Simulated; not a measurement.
# Charge state 0 of V_N (site 2) in Be3N2 (P6_3/mmc), part 3 of 3

How does the lattice of Be3N2 (P6_3/mmc) respond to V_N (site 2) at charge 0, and which states lie at the filling edge? The model is a cell of 120 host atoms with 1 N taken out.

Plane-wave PAW DFT, PBEsol; relaxation and single points of a defect supercell.

So far. Step 3 (Levels and charges at this geometry): Under PBEsol at the first k-point of a 2×2×2 shifted mesh, the highest filled state is spin up, spread over 13 of 119 atoms, and the lowest empty one, 0.54 eV above it, is spin down, spread over 15 of 119 atoms.

## (4) One more run at this charge

Level of this step: plane-wave DFT, PBE; single point of a neutral defect supercell on the structure relaxed with PBEsol, settings changed.

The same structure is run with another model, to see what that does to the forces and levels; the change is named below.

File q0_M1.try0/input.yaml:

```yaml
crystal:
  lattice:
    - [8.51188336, 4.91433815, 0.0]
    - [-8.51188336, 4.91433815, 0.0]
    - [0.0, 0.0, 9.71005664]
  atoms:
    - { symbol: Be, position: [0.000507, 0.33394863, 0.07736147] }
    - { symbol: Be, position: [0.16709792, 0.16675963, 0.07726651] }
    - { symbol: Be, position: [0.33284551, -0.00098214, 0.07730414] }
    - { symbol: Be, position: [-9.728e-05, 0.16614122, 0.5779466] }
    - { symbol: Be, position: [0.16647037, -0.00042632, 0.5785233] }
    - { symbol: Be, position: [0.3356303, 0.33657794, 0.57817725] }
    - { symbol: Be, position: [-0.00038418, 0.1664113, 0.92123004] }
    - { symbol: Be, position: [0.16653811, -0.00035158, 0.92084412] }
    - { symbol: Be, position: [0.33563567, 0.33646819, 0.92134267] }
    - { symbol: Be, position: [0.00013262, 0.3336731, 0.42195718] }
    - { symbol: Be, position: [0.16745138, 0.16686822, 0.42190394] }
    - { symbol: Be, position: [0.33318533, -0.00080438, 0.42195072] }
    - { symbol: Be, position: [0.0003567, 8.267e-05, 0.24984108] }
    - { symbol: Be, position: [0.16565008, 0.3321575, 0.24951335] }
    - { symbol: Be, position: [0.33318778, 0.16606265, 0.249249] }
    - { symbol: Be, position: [-0.0038627, -0.00295841, 0.7502771] }
    - { symbol: Be, position: [0.16689538, 0.33340598, 0.74965931] }
    - { symbol: Be, position: [0.33400086, 0.1698455, 0.74953837] }
    - { symbol: "N", position: [-0.0006366, -0.0006579, -0.0013696] }
    - { symbol: "N", position: [0.16670778, 0.33324081, -0.00038329] }
    - { symbol: "N", position: [0.3332781, 0.16677339, -0.00106617] }
    - { symbol: "N", position: [-0.00045785, -0.00054882, 0.50028002] }
    - { symbol: "N", position: [0.16677532, 0.33323783, 0.49963862] }
    - { symbol: "N", position: [0.33348056, 0.16697463, 0.5005329] }
    - { symbol: "N", position: [-0.00010472, 0.33337909, 0.24962656] }
    - { symbol: "N", position: [0.16684309, 0.16636233, 0.24956412] }
    - { symbol: "N", position: [0.33304601, -0.00038261, 0.24959754] }
    - { symbol: "N", position: [-0.00033854, 0.16614766, 0.74962909] }
    - { symbol: "N", position: [0.16655903, -0.00047701, 0.74970016] }
    - { symbol: "N", position: [0.33738134, 0.34105007, 0.74975844] }
    - { symbol: Be, position: [-0.00044868, 0.83337886, 0.07725803] }
    - { symbol: Be, position: [0.16607152, 0.66653204, 0.07861668] }
    - { symbol: Be, position: [0.33030661, 0.49704881, 0.0803886] }
    - { symbol: Be, position: [5.139e-05, 0.66642736, 0.57809962] }
    - { symbol: Be, position: [0.17004538, 0.5021902, 0.57806078] }
    - { symbol: Be, position: [0.33412218, 0.83040598, 0.57805035] }
    - { symbol: Be, position: [4.163e-05, 0.66618091, 0.92131924] }
    - { symbol: Be, position: [0.16991895, 0.50214917, 0.92114307] }
    - { symbol: Be, position: [0.33432809, 0.83050438, 0.92112294] }
    - { symbol: Be, position: [-0.00034, 0.83346526, 0.42194908] }
    - { symbol: Be, position: [0.16569022, 0.66637871, 0.42062721] }
    - { symbol: Be, position: [0.33035733, 0.49675497, 0.41884649] }
    - { symbol: Be, position: [-0.00039744, 0.49968515, 0.24917315] }
    - { symbol: Be, position: [0.16636808, 0.83322939, 0.24965255] }
    - { symbol: Be, position: [0.33270071, 0.66648976, 0.25015588] }
    - { symbol: Be, position: [0.0033683, 0.50049866, 0.74944557] }
    - { symbol: Be, position: [0.16916519, 0.83190979, 0.74992474] }
    - { symbol: Be, position: [0.35301738, 0.66618951, 0.74963079] }
    - { symbol: "N", position: [0.0004102, 0.49982888, -0.00102906] }
    - { symbol: "N", position: [0.16700685, 0.83296365, -0.00121188] }
    - { symbol: "N", position: [0.3332616, 0.66639665, 0.004943] }
    - { symbol: "N", position: [0.00036596, 0.49989594, 0.50057931] }
    - { symbol: "N", position: [0.1669212, 0.83294249, 0.50039047] }
    - { symbol: "N", position: [0.33318943, 0.66645068, 0.49396789] }
    - { symbol: "N", position: [8.949e-05, 0.83343658, 0.24958336] }
    - { symbol: "N", position: [0.16559258, 0.66646208, 0.24958485] }
    - { symbol: "N", position: [0.33237335, 0.49888262, 0.24961888] }
    - { symbol: "N", position: [7.719e-05, 0.6662774, 0.74970937] }
    - { symbol: "N", position: [0.17461258, 0.50390464, 0.74963512] }
    - { symbol: "N", position: [0.33715603, 0.82873932, 0.74962234] }
    - { symbol: Be, position: [0.5001155, 0.33228471, 0.07856892] }
    - { symbol: Be, position: [0.66699279, 0.1664244, 0.07730224] }
    - { symbol: Be, position: [0.834399, 0.00077993, 0.07854687] }
    - { symbol: Be, position: [0.50004817, 0.16680918, 0.57802285] }
    - { symbol: Be, position: [0.66545224, -0.00398743, 0.57820862] }
    - { symbol: Be, position: [0.83298103, 0.33309175, 0.57849916] }
    - { symbol: Be, position: [0.49961997, 0.1661852, 0.92123843] }
    - { symbol: Be, position: [0.66558768, -0.00368606, 0.92125915] }
    - { symbol: Be, position: [0.83337181, 0.3328936, 0.92079634] }
    - { symbol: Be, position: [0.499802, 0.33243039, 0.42060316] }
    - { symbol: Be, position: [0.66698072, 0.16580961, 0.42192492] }
    - { symbol: Be, position: [0.83399593, 0.00064274, 0.4205425] }
    - { symbol: Be, position: [0.49999643, 0.00076024, 0.24877279] }
    - { symbol: Be, position: [0.66675775, 0.33286519, 0.25037642] }
    - { symbol: Be, position: [0.83360756, 0.16689335, 0.24896833] }
    - { symbol: Be, position: [0.499852, -0.00065177, 0.74911702] }
    - { symbol: Be, position: [0.66545858, 0.33560299, 0.75066964] }
    - { symbol: Be, position: [0.83056465, 0.16264768, 0.74875227] }
    - { symbol: "N", position: [0.49990282, -0.00039522, -0.00018806] }
    - { symbol: "N", position: [0.6664722, 0.33347774, -0.0015486] }
    - { symbol: "N", position: [0.83293133, 0.16599154, -0.00088524] }
    - { symbol: "N", position: [0.49995715, -0.00039535, 0.49993871] }
    - { symbol: "N", position: [0.66647592, 0.33344542, 0.50007816] }
    - { symbol: "N", position: [0.83290075, 0.16590586, 0.50076302] }
    - { symbol: "N", position: [0.4999536, 0.33209753, 0.24955956] }
    - { symbol: "N", position: [0.66695255, 0.16660123, 0.24958526] }
    - { symbol: "N", position: [0.83440883, 0.00090063, 0.24952925] }
    - { symbol: "N", position: [0.49976646, 0.1665429, 0.74965245] }
    - { symbol: "N", position: [0.66256989, -0.00842823, 0.7497442] }
    - { symbol: "N", position: [0.83306188, 0.33303571, 0.74966879] }
    - { symbol: Be, position: [0.49988314, 0.83586266, 0.08030019] }
    - { symbol: Be, position: [0.6696533, 0.66646211, 0.0803768] }
    - { symbol: Be, position: [0.83254872, 0.49934557, 0.07728052] }
    - { symbol: Be, position: [0.4997024, 0.66638973, 0.56145967] }
    - { symbol: Be, position: [0.66421141, 0.50062256, 0.5780489] }
    - { symbol: Be, position: [0.82987865, 0.83220323, 0.57813848] }
    - { symbol: Be, position: [0.49978557, 0.66621705, 0.93771117] }
    - { symbol: Be, position: [0.66399093, 0.50080377, 0.92121793] }
    - { symbol: Be, position: [0.82944054, 0.83186928, 0.92120467] }
    - { symbol: Be, position: [0.50019626, 0.83631674, 0.41880723] }
    - { symbol: Be, position: [0.6694832, 0.66660545, 0.41892429] }
    - { symbol: Be, position: [0.83286423, 0.499601, 0.42190607] }
    - { symbol: Be, position: [0.49995725, 0.49920149, 0.24894155] }
    - { symbol: Be, position: [0.66729883, 0.83379956, 0.24868083] }
    - { symbol: Be, position: [0.83426639, 0.66644962, 0.24981724] }
    - { symbol: Be, position: [0.49977775, 0.51941506, 0.74935573] }
    - { symbol: Be, position: [0.64645666, 0.81301281, 0.74961129] }
    - { symbol: Be, position: [0.83290577, 0.66634902, 0.74990545] }
    - { symbol: "N", position: [0.49991806, 0.49969808, 0.00531174] }
    - { symbol: "N", position: [0.66662485, 0.83310971, 0.00517446] }
    - { symbol: "N", position: [0.83311664, 0.66635803, -0.00051591] }
    - { symbol: "N", position: [0.4999505, 0.49978071, 0.49442423] }
    - { symbol: "N", position: [0.66670426, 0.83322936, 0.49454295] }
    - { symbol: "N", position: [0.83310342, 0.66645483, 0.49960807] }
    - { symbol: "N", position: [0.50004159, 0.8340927, 0.2495424] }
    - { symbol: "N", position: [0.66758407, 0.66651657, 0.24961257] }
    - { symbol: "N", position: [0.83316811, 0.49952804, 0.24959813] }
    - { symbol: "N", position: [0.66231959, 0.50362371, 0.74962187] }
    - { symbol: "N", position: [0.82505814, 0.82903888, 0.7496784] }
  host:
    repeats: [2, 2, 1]
    atoms:
      - { symbol: Be, position: [0.0, 0.66666667, 0.07824696] }
      - { symbol: Be, position: [0.33333333, 0.33333333, 0.07824696] }
      # ... 28 more atoms of the perfect host
basis:
  ecutwfc: 420
  xc_grid: 2
hamiltonian:
  xc: pbe
kpoints:
  mp_grid: { grid: [1, 1, 1], shift: [0.25, 0.25, 0.25] }
magnetization:
  spin_polarized: true
  initial_magnetization: 1
  spin_locking: { lock_magnetization: hard }
scf:
  occupations: { method: fixed }
  mixing: { algorithm: anderson, beta: 0.5, ndim: 2 }
  max_iter: 100
output:
  forces: true
  eigenvalues: true
  charged_corrections:
    epsilon: [4.54, 4.54, 5.47]
    static_epsilon: [11.71, 11.71, 32.82]
    defect_position: [0.5, 0.666667, 0.75]
```

The run is started by

```bash
$ dft run input.yaml --threads 4 --pin off --max-ram 7536MiB --backend cpu --events-out ev --progress --plain --runs-dir out
```

Numbers of over 12 decimals in the logs are rounded to 6 here.

The program printed:

```text
[...]
Warning: This run holds its total moment fixed (magnetization.spin_locking.lock_magnetization: hard) and mixes its density by anderson or broyden (scf.mixing.algorithm, typed or taken by auto). [...]
[...]
Crystal: 119 atoms, lattice volume = 812.349 Å³
Basis set: ecut = 420 eV, 15933 PW (Γ), exchange–correlation on 144×144×144 points (8 copies of the dense FFT grid, shifted against one another)
Bands: 309, of which v1, the nominal top of the filled ones, is band 190 counted from 1 (189 counted from 0)
Symmetry: 1 space group operations
[...]
k-points: 1
[...]
Starting moments: Σ|m| = 1 μB on 119 of 119 sites
[...]
SCF iter   1: F=—  HF=-24887.250243 eV  |F-HF|=—  |Δ(HF+E_count)|=         —  Δρ=6.12e-2 (↑6.08e-2 ↓6.12e-2)  dr2=1.38e2  dr2_m=5.84e-2  M=1.000 μB ∫|m|=1.001 μB  β_m=2.00  ethr=3.10e-3  ⟨swp⟩=5.0  Hψ=2534  notcnv=0  defer=232
[...]
SCF iter  22: F=-24844.890147 eV  HF=-24844.890147 eV  |F-HF|=1.41e-8  |Δ(HF+E_count)|=   3.28e-8  Δρ=6.87e-7 (↑6.82e-7 ↓6.87e-7)  dr2=1.59e-8  dr2_m=5.51e-11  M=1.000 μB ∫|m|=1.088 μB  ethr=9.09e-12  ⟨swp⟩=1.0  Hψ=1019  notcnv=0
SCF 1 converged in 22 iterations: F = -24844.890147 eV  dr2 = 1.59e-8
[...]
this state was not tested for a lower state beside it, because the mixer in use, unlike msr1, does not test its closes by its own steps (another_mixer; see scf.mixing.algorithm and scf.lower_state_search)
SCF converged after 22 iterations
Magnetization: 1.0000 μB (190.0000 up, 189.0000 down)
Absolute magnetization: 1.0908 μB (∫|ρ↑−ρ↓|, with the PAW one-centre terms)
[...]
Per-site moments (μB) at R_I (Å): [(9.851943535154097e-5, 0.689994), (0.000100258, 0.690122), (0.000120431, 0.690107), [... 116 left out ...]
Free energy (F): -24844.890147 eV
[...]
Internal energy: -24844.890147 eV  (E = F + TS)
E sigma→0 (E₀):  -24844.890147 eV
Fermi energy:    10.442362 (↑ 10.442362, ↓ 7.702618) eV
[...]
--- Forces (eV/Å), atoms counted from 1 ---
  atom   1  Be     0.00098217    -0.00626217    -0.00762650
  atom   2  Be     0.00950997     0.00330967    -0.00390212
  [... 45 atoms left out ...]
  atom  48  Be     0.04531796     0.03297154    -0.00274232
  [... 10 atoms left out ...]
  atom  59  N      0.01333573    -0.02235159    -0.00106932
  atom  60  N     -0.00468400     0.02314383     0.00389611
  [... 28 atoms left out ...]
  atom  89  N     -0.02984714    -0.00378798     0.00518616
  [... 4 atoms left out ...]
  atom  94  Be     0.00571349    -0.00267994     0.05226074
  [... 2 atoms left out ...]
  atom  97  Be     0.00733977     0.00751624    -0.05601151
  [... 8 atoms left out ...]
  atom 106  Be    -0.04627051     0.02535756    -0.00508728
  atom 107  Be     0.00821814    -0.05379062    -0.00107541
  [... 10 atoms left out ...]
  atom 118  N      0.00608037     0.02277457     0.01695872
  atom 119  N      0.02348208    -0.00599864     0.01123809
  max |Σ_I F_I| component: 3.65e-5 eV/Å
--- Band table (eV) ---
[...]
```

The job ended after 82 s (4 threads of Arm Neoverse V2, shared host; peak memory 2.6 GiB; 5.4 min of CPU time).

The change under test: hamiltonian.xc = "pbe" (was "pbesol"), scf.mixing.algorithm = "anderson", scf.mixing.beta = 0.5 and scf.mixing.ndim = 2. Keys that steer the run, such as step limits, occupations and the start, can differ too, as the input shows.

With another functional, other potentials or another cell content the total energies don't compare. The largest force component is 0.056 eV/Å, against 0.018 at the end of the first run.

## (5) What came out

| Quantity | Value |
| --- | --- |
| charge | 0 |
| total moment | 1.00 μB, locked in the input |
| energy gained in the first finished relaxation of this state as set up | 2.87 eV, from the randomly displaced start |
| largest displacement from the ideal sites | 0.20 Å |
| atoms nearest to the centre | Be 1.44, Be 1.44, Be 1.45, Be 1.82, Be 1.83, N 2.77, N 2.77, N 2.77, N 2.77, N 2.77, N 2.77 Å |
| highest filled state at the first k-point | spin up, spread over 13 of 119 atoms |
| lowest empty state at the first k-point | 0.54 eV above it, spin down, spread over 15 of 119 atoms |
| largest contact hyperfine coupling | -37 MHz (9Be, Be97) |

What this shows: At charge 0 the cell relaxes by 2.87 eV from its start (a figure that depends in part on that start) in its first finished relaxation; after the last one (PBEsol) atoms stand up to 0.20 Å from the ideal sites; at the first k-point the highest filled state is spread over 13 of 119 atoms and the lowest empty one lies 0.54 eV above it. place-levels (PBEsol) holds charge 0 at 1 μB, and puts (+1/0) at 2.84 eV above the valence top, with a gap of 3.25 eV. The energy fell by 2.871 eV from the randomly displaced start; against the sites as typed, Be107 ends farthest off, by 0.20 Å, once the mean shift is taken out. What this leaves open: PBEsol makes the gap too small and tends to spread out bound carriers.

[Logs are printed without paths, hosts, clocks, repeated set-up lines and the standing remarks that a program may print on its own settings, such as how far it seeks lower states.]

[Hosts, paths, dates, database ids (printed as entryN), source tags and the programs' standing remarks are cut or masked in the printed files.]

[A defect's name tells the site on which it was built; relaxed atoms can leave that site.]

[For some hosts the program warned that the k-mesh of the response run may be too coarse for force constants and the static dielectric constant; such warnings are not shown here.]
